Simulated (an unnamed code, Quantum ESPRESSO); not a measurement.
## CdS (Fm-3m): faulty phonon inputs

Wanted: the program's answer to mistakes in the inputs for CdS (Fm-3m).

Main program and level: Quantum ESPRESSO 7.5; DFT LDA, scalar-relativistic, plane waves, PseudoDojo norm-conserving pseudopotentials.

### 1. The starting structure

Symmetry: Fm-3m, No. 225, cubic system. The conventional cell has a = 5.342 Å, b = 5.342 Å, c = 5.342 Å, α = 90.00°, β = 90.00°, γ = 90.00°. Nearest to Cd lie 6 S at 2.67 Å. Nearest to S lie 6 Cd at 2.67 Å. Farther neighbours and most contacts between anions are not listed.

### 2. Self-consistent run for the response

Perturbation theory inherits every error of the wavefunctions, so the threshold is set near the limit of the arithmetic. Occupations are smeared.

Contents of scf.in:

```
 &control
    calculation='scf',
    prefix='x',
    outdir='./tmp',
    pseudo_dir='./pseudo',
    tprnfor=.true.,
    tstress=.true.,
 /
 &system
    ibrav=0,
    nat=2,
    ntyp=2,
    ecutwfc=102.0,
    occupations='smearing',
    smearing='mv',
    degauss=0.02,
 /
 &electrons
    conv_thr=1.0d-12,
    mixing_beta=0.7,
    electron_maxstep=100,
 /
ATOMIC_SPECIES
 Cd    112.4140  Cd.upf
 S      32.0600  S.upf
CELL_PARAMETERS angstrom
    -2.670961206    0.000000000    2.670961206
     0.000000000    2.670961206    2.670961206
    -2.670961206    2.670961206    0.000000000
ATOMIC_POSITIONS crystal
 Cd     0.000000000   0.000000000   0.000000000
 S      0.500000000   0.500000000   0.500000000
K_POINTS automatic
 12 12 12 0 0 0
```

On the command line:

```sh
> OMP_NUM_THREADS=1 mpirun -n 4 pw.x -nk 4 -in scf.in > scf.out
```

The log of the run:

```text
[banners, grids, parts of the stress and lines that vanish by symmetry left out]
Program PWSCF v.7.5
     Message from routine setup:
     using ibrav=0 with symmetry is DISCOURAGED, use correct ibrav instead
[...]
kinetic-energy cutoff     =     102.0000  Ry
     charge density cutoff     =     408.0000  Ry
     scf convergence threshold =      1.0E-12
[...]
Exchange-correlation= SLA  PW   NOGX NOGC
                           (   1   4   0   0   0   0   0)
[...]
48 Sym. Ops., with inversion, found
[...]
number of k points=    72  Marzari-Vanderbilt smearing, width (Ry)=  0.0200
[...]
End of self-consistent calculation
[...]
the Fermi energy is    10.8744 ev
!    total energy              =    -372.76624839 Ry
[...]
convergence has been achieved in   9 iterations
[...]
atom    1 type  1   force =     0.00000000   -0.00000000    0.00000000
     atom    2 type  2   force =     0.00000000    0.00000000   -0.00000000
     Total force =     0.000000     Total SCF correction =     0.000000
[...]
total   stress  (Ry/bohr**3)                   (kbar)     P=       -0.82
[...]
XML data file, charge density, pseudopotentials, collected wavefunctions

   JOB DONE.
```

Wall time 21 s (4 MPI ranks of Arm Neoverse V2, shared host).

This step gave:

* volume per atom: 19.05 Å³
* pressure: -0.08200 GPa
* gap on the k-mesh: 0 eV

The cell stands at -0.082 GPa, close enough for phonons.

### 3. Linear response at Γ

At q = 0 one unit cell holds all displacements; symmetry groups them into irreducible representations that are solved one by one. With smeared occupations no response to a homogeneous field can be asked.

Contents of ph.in:

```
phonons
 &inputph
    prefix='x',
    outdir='./tmp',
    fildyn='g.dyn',
    tr2_ph=1.0d-18,
    alpha_mix(1)=0.4,
    nmix_ph=8,
 /
0.000000000 0.000000000 0.000000000
```

On the command line:

```sh
> OMP_NUM_THREADS=1 mpirun -n 4 ph.x -nk 4 -in ph.in > ph.out
```

The log of the run:

```text
[banners, grids, parts of the stress and lines that vanish by symmetry left out]
[banner, memory and clock lines left out]
Program PHONON v.7.5

     ./tmp/x.save/

     IMPORTANT: XC functional enforced from input :
     Exchange-correlation= PW
                           (   1   4   0   0   0   0   0)
     Any further DFT definition will be discarded
     Please, verify this is what you really want

     G-vector sticks info

     Reading collected, re-writing distributed wavefunctions in ./tmp/

     Number and degeneracy of irreps per q-point
       N         xq(1)         xq(2)         xq(3)   N irreps
       1   0.000000000   0.000000000   0.000000000       2
        3   3

     Calculation of q =    0.0000000   0.0000000   0.0000000

     phonons

     bravais-lattice index     =            0
     lattice parameter (alat)  =       7.1381  a.u.
     unit-cell volume          =     257.1753 (a.u.)^3
     number of atoms/cell      =            2
     number of atomic types    =            2
     kinetic-energy cut-off    =     102.0000  Ry
     charge density cut-off    =     408.0000  Ry
     convergence threshold     =      1.0E-18
     beta                      =       0.4000
     number of iterations used =            8
     Exchange-correlation= PW
                           (   1   4   0   0   0   0   0)

     celldm(1)=    7.13808  celldm(2)=    0.00000  celldm(3)=    0.00000
     celldm(4)=    0.00000  celldm(5)=    0.00000  celldm(6)=    0.00000

     crystal axes: (cart. coord. in units of alat)
               a(1) = ( -0.7071  0.0000  0.7071 )
               a(2) = (  0.0000  0.7071  0.7071 )
               a(3) = ( -0.7071  0.7071  0.0000 )

     reciprocal axes: (cart. coord. in units 2 pi/alat)
               b(1) = ( -0.7071 -0.7071  0.7071 )
               b(2) = (  0.7071  0.7071  0.7071 )
               b(3) = ( -0.7071  0.7071 -0.7071 )

     Atoms inside the unit cell:

     Cartesian axes

     site n.  atom      mass           positions (alat units)
        1  Cd    112.4140   tau(    1) = (    0.00000    0.00000    0.00000  )
        2  S      32.0600   tau(    2) = (   -0.70711    0.70711    0.70711  )

     Computing dynamical matrix for
                    q = (   0.0000000   0.0000000   0.0000000 )

     49 Sym.Ops. (with q -> -q+G )

     G cutoff =  526.5787  (  35749 G-vectors)     FFT grid: ( 45, 45, 45)

     number of k points=    72  Marzari-Vanderbilt smearing, width (Ry)=  0.0200
                       cart. coord. in units 2pi/alat
        k(    1) = (   0.0000000   0.0000000   0.0000000), wk =   0.0011574
        k(    2) = (  -0.0589256   0.0589256  -0.0589256), wk =   0.0092593
        k(    3) = (  -0.1178511   0.1178511  -0.1178511), wk =   0.0092593
        [... further k-points left out ...]

     PseudoPot. # 1 for Cd read from file:
     ./pseudo/Cd.upf
     Pseudo is Norm-conserving + core correction, Zval = 20.0
     Using radial grid of 1336 points,  6 beta functions with:
                l(1) =   0
                l(2) =   0
                l(3) =   1
                l(4) =   1
                l(5) =   2
                l(6) =   2

     PseudoPot. # 2 for S  read from file:
     ./pseudo/S.upf
     Pseudo is Norm-conserving + core correction, Zval =  6.0
     Using radial grid of 1132 points,  6 beta functions with:
                l(1) =   0
                l(2) =   0
                l(3) =   1
                l(4) =   1
                l(5) =   2
                l(6) =   2

     Mode symmetry, O_h (m-3m)  point group:

     Atomic displacements:
     There are    2 irreducible representations

     Representation     1      3 modes -  To be done

     Representation     2      3 modes -  To be done

     Alpha used in Ewald sum =   2.8000

     Representation #   1 modes #   1   2   3

     Self-consistent Calculation
      thresh= 1.000E-02 alpha_mix =  0.400 |ddv_scf|^2 =  1.288E-07
      thresh= 3.588E-05 alpha_mix =  0.400 |ddv_scf|^2 =  6.775E-09
      thresh= 8.231E-06 alpha_mix =  0.400 |ddv_scf|^2 =  4.571E-10
      thresh= 2.138E-06 alpha_mix =  0.400 |ddv_scf|^2 =  7.241E-12
      thresh= 2.691E-07 alpha_mix =  0.400 |ddv_scf|^2 =  1.824E-13
      thresh= 4.271E-08 alpha_mix =  0.400 |ddv_scf|^2 =  2.281E-14
      thresh= 1.510E-08 alpha_mix =  0.400 |ddv_scf|^2 =  2.216E-16
      thresh= 1.489E-09 alpha_mix =  0.400 |ddv_scf|^2 =  2.757E-18
      thresh= 1.660E-10 alpha_mix =  0.400 |ddv_scf|^2 =  4.061E-19

     End of self-consistent calculation

     Convergence has been achieved

     Representation #   2 modes #   4   5   6

     Self-consistent Calculation
      thresh= 1.000E-02 alpha_mix =  0.400 |ddv_scf|^2 =  7.781E-06
      thresh= 2.789E-04 alpha_mix =  0.400 |ddv_scf|^2 =  3.271E-07
      thresh= 5.719E-05 alpha_mix =  0.400 |ddv_scf|^2 =  6.370E-09
      thresh= 7.981E-06 alpha_mix =  0.400 |ddv_scf|^2 =  5.636E-10
      thresh= 2.374E-06 alpha_mix =  0.400 |ddv_scf|^2 =  1.148E-12
      thresh= 1.072E-07 alpha_mix =  0.400 |ddv_scf|^2 =  2.935E-13
      thresh= 5.418E-08 alpha_mix =  0.400 |ddv_scf|^2 =  5.025E-15
      thresh= 7.089E-09 alpha_mix =  0.400 |ddv_scf|^2 =  1.037E-17
      thresh= 3.220E-10 alpha_mix =  0.400 |ddv_scf|^2 =  2.696E-18
      thresh= 1.642E-10 alpha_mix =  0.400 |ddv_scf|^2 =  8.807E-21

     End of self-consistent calculation

     Convergence has been achieved

     Number of q in the star =    1
     List of q in the star:
          1   0.000000000   0.000000000   0.000000000

     Diagonalizing the dynamical matrix

     q = (    0.000000000   0.000000000   0.000000000 )

 **************************************************************************
     freq (    1) =       0.002558 [THz] =       0.085339 [cm-1]
     freq (    2) =       0.002558 [THz] =       0.085339 [cm-1]
     freq (    3) =       0.002558 [THz] =       0.085339 [cm-1]
     freq (    4) =       4.577016 [THz] =     152.672804 [cm-1]
     freq (    5) =       4.577016 [THz] =     152.672804 [cm-1]
     freq (    6) =       4.577016 [THz] =     152.672804 [cm-1]
 **************************************************************************

     Mode symmetry, O_h (m-3m)  point group:

     freq (   1-   3) =          0.1  [cm-1]   --> T_1u G_15  G_4- I
     freq (   4-   6) =        152.7  [cm-1]   --> T_1u G_15  G_4- I
```

It took 7 min on 4 MPI ranks; 28 min of CPU time.

Numbers from this step:

* largest acoustic frequency at the zone centre before the sum rule: 0.09 cm⁻¹
* highest optical zone-centre mode (no LO-TO term): 152.7 cm⁻¹
* lowest optical zone-centre mode: 152.7 cm⁻¹

The acoustic modes at Γ come out as far as 0.1 cm⁻¹ from zero, where they should vanish, a small numerical error.

### 4. Linear response at Γ: no wavevector line

It starts from a fresh copy of the ground state of step 2.

Contents of ph.in:

```
phonons
 &inputph
    prefix='x',
    outdir='./tmp',
    fildyn='b.dyn',
    tr2_ph=1.0d-18,
    alpha_mix(1)=0.4,
    nmix_ph=8,
 /
```

The log of the run:

```text
[banner, memory and clock lines left out]
Program PHONON v.7.5

 %%%%%%%%%%%%%%%%%%%%%%%%%%%%%%%%%%%%%%%%%%%%%%%%%%%%%%%%%%%%%%%%%%%%%%%%%%%%%%
     Error in routine phq_readin (1):
     reading xq
 %%%%%%%%%%%%%%%%%%%%%%%%%%%%%%%%%%%%%%%%%%%%%%%%%%%%%%%%%%%%%%%%%%%%%%%%%%%%%%

     stopping ...
[abort message of the MPI launcher left out]
[abort message of the MPI launcher left out]
```

Wall time 0.5 s (4 MPI ranks).

The program refused the input: “Error in routine phq_readin (1): reading xq”.

The fault: no wavevector line.

Without ldisp the wavevector has to follow the namelist.

### 5. Self-consistent run for the response: a ground state far from converged

A fault is put into the input on purpose.

Changes to scf.in since step 2:

```diff
@@ -18,5 +18,5 @@
  &electrons
-    conv_thr=1.0d-12,
+    conv_thr=0.001,
     mixing_beta=0.7,
-    electron_maxstep=100,
+    electron_maxstep=60,
  /
```

On the command line:

```sh
> OMP_NUM_THREADS=1 mpirun -n 4 pw.x -nk 4 -in scf.in > scf.out
```

The log of the run:

```text
[banners, grids, parts of the stress and lines that vanish by symmetry left out]
[banner, memory and clock lines left out]
Program PWSCF v.7.5

[...]
kinetic-energy cutoff     =     102.0000  Ry
     charge density cutoff     =     408.0000  Ry
     scf convergence threshold =      1.0E-03
[...]
Exchange-correlation= SLA  PW   NOGX NOGC
                           (   1   4   0   0   0   0   0)
[...]
48 Sym. Ops., with inversion, found
[...]
number of k points=    72  Marzari-Vanderbilt smearing, width (Ry)=  0.0200
[...]
End of self-consistent calculation
[...]
the Fermi energy is    10.8740 ev
!    total energy              =    -372.76604994 Ry
[...]
convergence has been achieved in   3 iterations
[...]
atom    1 type  1   force =    -0.00000000   -0.00000000   -0.00000000
     atom    2 type  2   force =     0.00000000    0.00000000    0.00000000
     Total force =     0.000000     Total SCF correction =     0.000000
[...]
total   stress  (Ry/bohr**3)                   (kbar)     P=      -44.46
[...]
XML data file, charge density, pseudopotentials, collected wavefunctions
```

The job ended after 9.3 s (4 MPI ranks).

The program raised no error, yet the settings are not those of a careful run.

The fault: a ground state far from converged; the pressure is -4.446 GPa against -0.08200 GPa in the sound run.

Errors of the wavefunctions pass into the response; the ground state has to be converged as tightly as in the sound run.

### 6. Linear response at Γ: a ground state far from converged

The response is run on the faulty ground state of the step before.

It starts from a fresh copy of the ground state of step 5.

Changes to ph.in since step 4:

```diff
@@ -8,2 +8,4 @@
     nmix_ph=8,
+    niter_ph=50,
  /
+0.000000000 0.000000000 0.000000000
```

On the command line:

```sh
> OMP_NUM_THREADS=1 mpirun -n 4 ph.x -nk 4 -in ph.in > ph.out
```

The log of the run:

```text
[banners, grids, parts of the stress and lines that vanish by symmetry left out]
[banner, memory and clock lines left out]
Program PHONON v.7.5

[...]
Exchange-correlation= PW
                           (   1   4   0   0   0   0   0)
[...]
kinetic-energy cut-off    =     102.0000  Ry
     charge density cut-off    =     408.0000  Ry
     convergence threshold     =      1.0E-18
[...]
Exchange-correlation= PW
                           (   1   4   0   0   0   0   0)
[...]
q = (   0.0000000   0.0000000   0.0000000 )
     49 Sym.Ops. (with q -> -q+G )
     G cutoff =  526.5787  (  35749 G-vectors)     FFT grid: ( 45, 45, 45)
     number of k points=    72  Marzari-Vanderbilt smearing, width (Ry)=  0.0200
[...]
Mode symmetry, O_h (m-3m)  point group:
[...]
Representation #   1 modes #   1   2   3
[...]
End of self-consistent calculation
     Convergence has been achieved
     Representation #   2 modes #   4   5   6
     Self-consistent Calculation
      thresh= 1.000E-02 alpha_mix =  0.400 |ddv_scf|^2 =  7.815E-06
      thresh= 2.796E-04 alpha_mix =  0.400 |ddv_scf|^2 =  3.260E-07
```

Run time: 4 min. Hardware: 4 MPI ranks.

The run was cut off at its time limit.

The fault: a ground state far from converged.

Errors of the wavefunctions pass into the response; the ground state has to be converged as tightly as in the sound run.

### 7. Summary of results

```json
{
 "No wavevector line (ph.x)": "refused: Error in routine phq_readin (1): reading xq",
 "A ground state far from converged (pw.x)": "ran to the end; the pressure is -4.446 GPa against -0.08200 GPa in the sound run",
 "A ground state far from converged (ph.x)": "cut off at the time limit"
}
```

An error message ends the chain for no wavevector line. With a ground state far from converged the run met its time limit without a result.

[Host names and launcher messages were left out of these logs when they were recorded.]

[Logs are printed without paths, hosts, clocks, repeated set-up lines and the standing remarks that a program may print on its own settings, such as how far it seeks lower states.]

[Hosts, paths, dates, database ids (printed as entryN), source tags and the programs' standing remarks are cut or masked in the printed files.]
